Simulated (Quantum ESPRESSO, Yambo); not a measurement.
**A GW run on AgBr (Bromargyrite) in Yambo, with inputs changed**

Aim: change inputs of a GW run on AgBr (Bromargyrite) and see what moves.

Main program and level: Yambo 5.3.0; PBE and many-body steps on it, plane waves.

## (1) Starting point

The structure is cubic, space group Fm-3m (No. 225). Conventional cell: a = 5.775 Å, b = 5.775 Å, c = 5.775 Å, α = 90.00°, β = 90.00°, γ = 90.00°. Nearest to Ag lie 6 Br at 2.89 Å. Nearest to Br lie 6 Ag at 2.89 Å. Farther neighbours and most contacts between anions are not listed.

As a file:

```cif
data_structure
_symmetry_space_group_name_H-M 'P 1'
_symmetry_Int_Tables_number 1
_cell_length_a 4.0832
_cell_length_b 4.0832
_cell_length_c 4.0832
_cell_angle_alpha 60.000
_cell_angle_beta 60.000
_cell_angle_gamma 60.000
_cell_volume 48.14
loop_
_atom_site_label
_atom_site_type_symbol
_atom_site_fract_x
_atom_site_fract_y
_atom_site_fract_z
_atom_site_occupancy
Ag1 Ag 0.00000 0.00000 0.00000 1
Br2 Br 0.50000 0.50000 0.50000 1
```

The cell and positions come from the Crystallography Open Database and are kept as given unless a step says otherwise.

## (2) Base

This step: Yambo 5.3.0; G0W0 on PBE, plane waves, norm-conserving pseudopotentials.

G0W0 replaces the xc potential by the self-energy, built once from these orbitals. Only a window of levels is corrected, while the sums run over the empty bands that the input names.

The input, gw2.in:

```
HF_and_locXC
gw0
dyson
ppa
em1d
rim_cut
RandQpts= 1000000
RandGvec= 1 RL
EXXRLvcs= 76 Ry
VXCRLvcs= 304 Ry
Chimod= "HARTREE"
% BndsRnXp
 1 | 249 |
%
NGsBlkXp= 17 Ry
% LongDrXp
 1 | 1 | 1 |
%
% GbndRnge
 1 | 249 |
%
DysSolver= "n"
ExtendOut
PPAPntXp= 27.21138 eV
% QPkrange
 3 | 3 | 17 | 20 |
 1 | 1 | 17 | 20 |
%
```

On the command line:

```sh
> OMP_NUM_THREADS=1 mpirun -n 4 yambo -F gw2.in -J gw2 -C gw2 > gw2.log
```

What it wrote:

```text
 Yambo, version 5.3.0

 [02] CORE Variables Setup
 =========================

  [... cell, symmetries and grids as in the set-up ...]

  [02.05] Energies & Occupations
  ==============================

  [X] === General ===
  [X] Electronic Temperature                        :  0.000000  0.000000 [eV K]
  [X] Bosonic    Temperature                        :  0.000000  0.000000 [eV K]
  [X] Finite Temperature mode                       : no
  [X] El. density                                   :  0.74786E+24 [cm-3]
  [X] Fermi Level                                   :  9.392987 [eV]

  [X] === Gaps and Widths ===
  [X] Conduction Band Min                           :  0.676466 [eV]
  [X] Valence Band Max                              :  0.000000 [eV]
  [X] Filled Bands                                  :  18
  [X] Empty Bands                                   :    19   585
  [X] Direct Gap                                    :  2.544364 [eV]
  [X] Direct Gap localized at k                     :  1
  [X] Indirect Gap                                  :  0.676466 [eV]
  [X] Indirect Gap between kpts                     :  3  1
  [X] Last valence band width                       :  2.238986 [eV]
  [X] 1st conduction band width                     :  4.251732 [eV]

 [03] Transferred momenta grid and indexing
 ==========================================

 IBZ Q-points                                      :   8
 BZ  Q-points                                      :   64

 K/Q-points units:
 rlu = crystal or reduced units; cc = cartesian coordinates; iku = interal k-units

 Q [1]          [rlu]:  0.000000  0.000000  0.000000
 Q [2]          [rlu]:  0.87369E-17  0.87369E-17  0.25000
 Q [3]          [rlu]: -0.17474E-16 -0.17474E-16 -0.50000
 Q [4]          [rlu]: -0.27823E-16  0.25000      0.25000
 Q [5]          [rlu]: -0.58773E-17  0.25000      0.50000
 Q [6]          [rlu]: -0.17474E-16  0.25000     -0.25000
 Q [7]          [rlu]:  0.55646E-16 -0.50000     -0.50000
 Q [8]          [rlu]:  0.250000 -0.500000 -0.250000

 [04] Coloumb potential Random Integration (RIM)
 ===============================================

  [04.01] RIM initialization
  ==========================

  * Diagonal components only detected *

  8 x (sBL volume)        :  0.095449 [a.u.]
  sBZ random points       :  1000000
  Points outside the sBZ  :   7987327
  RL volume               :  0.763589 [a.u.]
  Integrated volume       :  0.764801 [a.u.]

  [04.02] RIM integrals
  =====================

  Gamma point sphere radius             :  0.082897 [a.u.]
  Points outside the sphere             :   799513
  [Int_sBZ(q=0) 1/q^2]*(Vol_sBZ)^(-1/3) =:  7.764325
                                 should be <:  7.795600

  Summary of Coulomb integrals for non-metallic bands |Q|[au] RIM/Bare

  Q [1] 0.100000E-4 0.995988 * Q [2] 0.249326 1.066027
  Q [4] 0.287897 1.065367 * Q [6] 0.407147 1.027704
  Q [5] 0.477423 1.020621 * Q [3] 0.498652 1.018189
  Q [7] 0.575793 1.014680 * Q [8] 0.643756 1.011664

 [05] Dipoles
 ============

  [05.01] Setup: observables and procedures
  =========================================

 [06] Dynamic Dielectric Matrix (PPA)
 ====================================

 [WR./gw2//ndb.pp]---------------------------------------------------------------
  Brillouin Zone Q/K grids (IBZ/BZ)                :    8   64    8   64
  RL vectors                                       :   4477 [WF]
  Coulomb cutoff potential                         : none
  Electronic Temperature                           :  0.000000 [K]
  Bosonic    Temperature                           :  0.000000 [K]
  PPA    diel. fun.  energies                      : Perdew, Burke & Ernzerhof(X)+Perdew, Burke & Ernzerhof(C)
  wavefunctions                                    : Perdew, Burke & Ernzerhof(X)+Perdew, Burke & Ernzerhof(C)
  Global Gauge                                     : length
  X matrix size                                    :   411
  X band range                                     :    1  249
  X e/h energy range                               : -1.000000 -1.000000 [eV]
  X Time ordering                                  : R
  X Hxc Kernel                                     : HARTREE
  X Drude frequency                                :  0.000000  0.000000
  X poles                                          :  100.0000 [o/o]
  RL vectors in the sum                            :   4477
  [r,Vnl] included                                 : yes
  Field direction                                  :  0.577350E-5  0.577350E-5  0.577350E-5
  BZ energy Double Grid                            : no
  BZ energy DbGd points                            : 0
  BZ Q point size factor                           : -1.000000
  X Optical Averaged directions                    : none

 [07] Local Exchange-Correlation + Non-Local Fock
 ================================================

 [VXC] Plane waves :  29123
 [EXS] Plane waves :   3719

 QP @ state[ 1 ] K range:  1  1
 QP @ state[ 1 ] b range:  17  20
 QP @ state[ 2 ] K range:  3  3
 QP @ state[ 2 ] b range:  17  20

 [xc] Functional : Perdew, Burke & Ernzerhof(X)+Perdew, Burke & Ernzerhof(C)
 [xc] LIBXC used to calculate xc functional
  PP Number of Atomic Species                      :  2
  NLCC RL compoments                               :  29123
  PP Number of Atomic Species                      :  2
  NLCC RL compoments                               :  29123

 [xc] E_xc :  -26.50061 [Ha]
      E_xc :  -53.00121 [Ry]

  Local XC kind (lXC) : Perdew, Burke & Ernzerhof(X)+Perdew, Burke & Ernzerhof(C)
  Non-Local XC kind (nlXC) : Hartree-Fock

  Corrections @ K [1] :  [eV]
 <17|nlXC|17> = -19.81457 -0.33566E-17 <17|lXC|17> = -14.89958  0.000000
 <18|nlXC|18> = -19.81461  0.28043E-18 <18|lXC|18> = -14.89958  0.000000
 <19|nlXC|19> = -7.855291  0.17582E-17 <19|lXC|19> = -11.58100  0.000000
 <20|nlXC|20> = -6.470592  0.19237E-17 <20|lXC|20> = -11.58770  0.000000

  Corrections @ K [3] :  [eV]
 <17|nlXC|17> = -26.08885 -0.96392E-17 <17|lXC|17> = -20.90963  0.37763E-15
 <18|nlXC|18> = -26.08887 -0.30880E-17 <18|lXC|18> = -20.90963  0.000000
 <19|nlXC|19> = -5.381687 -0.87890E-18 <19|lXC|19> = -9.309768  0.18882E-15
 <20|nlXC|20> = -9.470414 -0.14922E-17 <20|lXC|20> = -14.51292  0.000000

 [08] Dyson equation: Newton solver
 ==================================

  [08.01] G0W0 (W PPA)
  ====================

  [  GW  ] Bands range     :    1  249
  [GW/PPA] G damping       :  0.100000 [eV]

  QP @ state[ 1 ] K range:  1  1
  QP @ state[ 1 ] b range:  17  20
  QP @ state[ 2 ] K range:  3  3
  QP @ state[ 2 ] b range:  17  20

   Sc/G bands                                       :    1  249
   Sc/G damping                                     :  0.100000 ev
   Sc bands terminator                              : no
   Sx RL components                                 :   3719

   QP @ state[ 1 ] K range                          :  1  1
   QP @ state[ 1 ] b range                          :  17  20
   QP @ state[ 2 ] K range                          :  3  3
   QP @ state[ 2 ] b range                          :  17  20
   GF energies kind                                 : Perdew, Burke & Ernzerhof(X)+Perdew, Burke & Ernzerhof(C)
   GF WF`s kind                                     : Perdew, Burke & Ernzerhof(X)+Perdew, Burke & Ernzerhof(C)
   Xs energies kind                                 : Perdew, Burke & Ernzerhof(X)+Perdew, Burke & Ernzerhof(C)
   Xs WF`s kind                                     : Perdew, Burke & Ernzerhof(X)+Perdew, Burke & Ernzerhof(C)

 [11] Game Over & Game summary
```

It took 7.3 min on 4 MPI ranks of Intel Xeon 6975P-C (Granite Rapids), shared host; peak memory 2 GiB.

Numbers from this step:

| Quantity | Value |
| --- | --- |
| G0W0 gap on the points computed | 2.105 eV |
| starting gap on the mesh | 0.6765 eV |
| k of the valence top | 0, 0, -0.5 |
| k of the conduction bottom | 0, 0, 0 |
| least direct G0W0 gap on the computed points | 4.469 eV |
| Z at the valence top | 0.8009 |
| Z at the conduction bottom | 0.8276 |

The gap on the mesh goes from 0.68 eV to 2.10 eV, a correction of +1.43 eV.

## (3) Field direction

gw6.in, as its differences from gw2.in of step 2:

```diff
@@ -16,3 +16,3 @@
 % LongDrXp
- 1 | 1 | 1 |
+ 1 | 0 | 0 |
 %
```

On the command line:

```sh
> OMP_NUM_THREADS=1 mpirun -n 4 yambo -F gw6.in -J gw6 -C gw6 > gw6.log
```

What it wrote:

```text
 Yambo, version 5.3.0

 [02] CORE Variables Setup
 =========================

  [... cell, symmetries and grids as in the set-up ...]

  [02.05] Energies & Occupations
  ==============================

  [X] === General ===
  [X] Electronic Temperature                        :  0.000000  0.000000 [eV K]
  [X] Bosonic    Temperature                        :  0.000000  0.000000 [eV K]
  [X] Finite Temperature mode                       : no
  [X] El. density                                   :  0.74786E+24 [cm-3]
  [X] Fermi Level                                   :  9.392987 [eV]

  [X] === Gaps and Widths ===
  [X] Conduction Band Min                           :  0.676466 [eV]
  [X] Valence Band Max                              :  0.000000 [eV]
  [X] Filled Bands                                  :  18
  [X] Empty Bands                                   :    19   585
  [X] Direct Gap                                    :  2.544364 [eV]
  [X] Direct Gap localized at k                     :  1
  [X] Indirect Gap                                  :  0.676466 [eV]
  [X] Indirect Gap between kpts                     :  3  1
  [X] Last valence band width                       :  2.238986 [eV]
  [X] 1st conduction band width                     :  4.251732 [eV]

 [03] Transferred momenta grid and indexing
 ==========================================

 IBZ Q-points                                      :   8
 BZ  Q-points                                      :   64

 K/Q-points units:
 rlu = crystal or reduced units; cc = cartesian coordinates; iku = interal k-units

 Q [1]          [rlu]:  0.000000  0.000000  0.000000
 Q [2]          [rlu]:  0.87369E-17  0.87369E-17  0.25000
 Q [3]          [rlu]: -0.17474E-16 -0.17474E-16 -0.50000
[...]
NLCC RL compoments                               :  29123
  PP Number of Atomic Species                      :  2
  NLCC RL compoments                               :  29123

 [xc] E_xc :  -26.50061 [Ha]
      E_xc :  -53.00121 [Ry]

  Local XC kind (lXC) : Perdew, Burke & Ernzerhof(X)+Perdew, Burke & Ernzerhof(C)
  Non-Local XC kind (nlXC) : Hartree-Fock

  Corrections @ K [1] :  [eV]
 <17|nlXC|17> = -19.81457 -0.33566E-17 <17|lXC|17> = -14.89958  0.000000
 <18|nlXC|18> = -19.81461  0.28043E-18 <18|lXC|18> = -14.89958  0.000000
 <19|nlXC|19> = -7.855291  0.17582E-17 <19|lXC|19> = -11.58100  0.000000
[...]
Corrections @ K [3] :  [eV]
[...]
<19|nlXC|19> = -5.381687 -0.87890E-18 <19|lXC|19> = -9.309768  0.18882E-15
 <20|nlXC|20> = -9.470414 -0.14922E-17 <20|lXC|20> = -14.51292  0.000000

 [08] Dyson equation: Newton solver
 ==================================

  [08.01] G0W0 (W PPA)
  ====================

  [  GW  ] Bands range     :    1  249
  [GW/PPA] G damping       :  0.100000 [eV]

  QP @ state[ 1 ] K range:  1  1
  QP @ state[ 1 ] b range:  17  20
  QP @ state[ 2 ] K range:  3  3
  QP @ state[ 2 ] b range:  17  20

   Sc/G bands                                       :    1  249
   Sc/G damping                                     :  0.100000 ev
   Sc bands terminator                              : no
   Sx RL components                                 :   3719

   QP @ state[ 1 ] K range                          :  1  1
   QP @ state[ 1 ] b range                          :  17  20
   QP @ state[ 2 ] K range                          :  3  3
   QP @ state[ 2 ] b range                          :  17  20
   GF energies kind                                 : Perdew, Burke & Ernzerhof(X)+Perdew, Burke & Ernzerhof(C)
   GF WF`s kind                                     : Perdew, Burke & Ernzerhof(X)+Perdew, Burke & Ernzerhof(C)
   Xs energies kind                                 : Perdew, Burke & Ernzerhof(X)+Perdew, Burke & Ernzerhof(C)
   Xs WF`s kind                                     : Perdew, Burke & Ernzerhof(X)+Perdew, Burke & Ernzerhof(C)

 [11] Game Over & Game summary
```

The job ended after 7.6 min (4 MPI ranks; peak memory 2 GiB; 27 min of CPU time).

This step gave:

```
G0W0 gap on the points computed              : 2.105 eV
starting gap on the mesh                     : 0.6765 eV
k of the valence top                         : 0, 0, -0.5
k of the conduction bottom                   : 0, 0, 0
least direct G0W0 gap on the computed points : 4.468 eV
Z at the valence top                         : 0.8009
Z at the conduction bottom                   : 0.8276
```

Against G0W0 in Yambo (4×4×4 mesh, 249 bands, screening to 231.3 eV, Godby-Needs plasmon pole), the gap moves by +0.000 eV.

(Continued in part 2 of 2.)

[Paths, hosts, dates, memory and timing lines, banners, echoed tables and standing remarks are left out of the program output.]

[Logs are printed without paths, hosts, clocks, repeated set-up lines and the standing remarks that a program may print on its own settings, such as how far it seeks lower states.]

[Runs of the session that timed out or met a known fault of the program may be left out.]

[Hosts, paths, dates, database ids (printed as entryN), source tags and the programs' standing remarks are cut or masked in the printed files.]

[This study's Quantum ESPRESSO runs used version 7.5.]
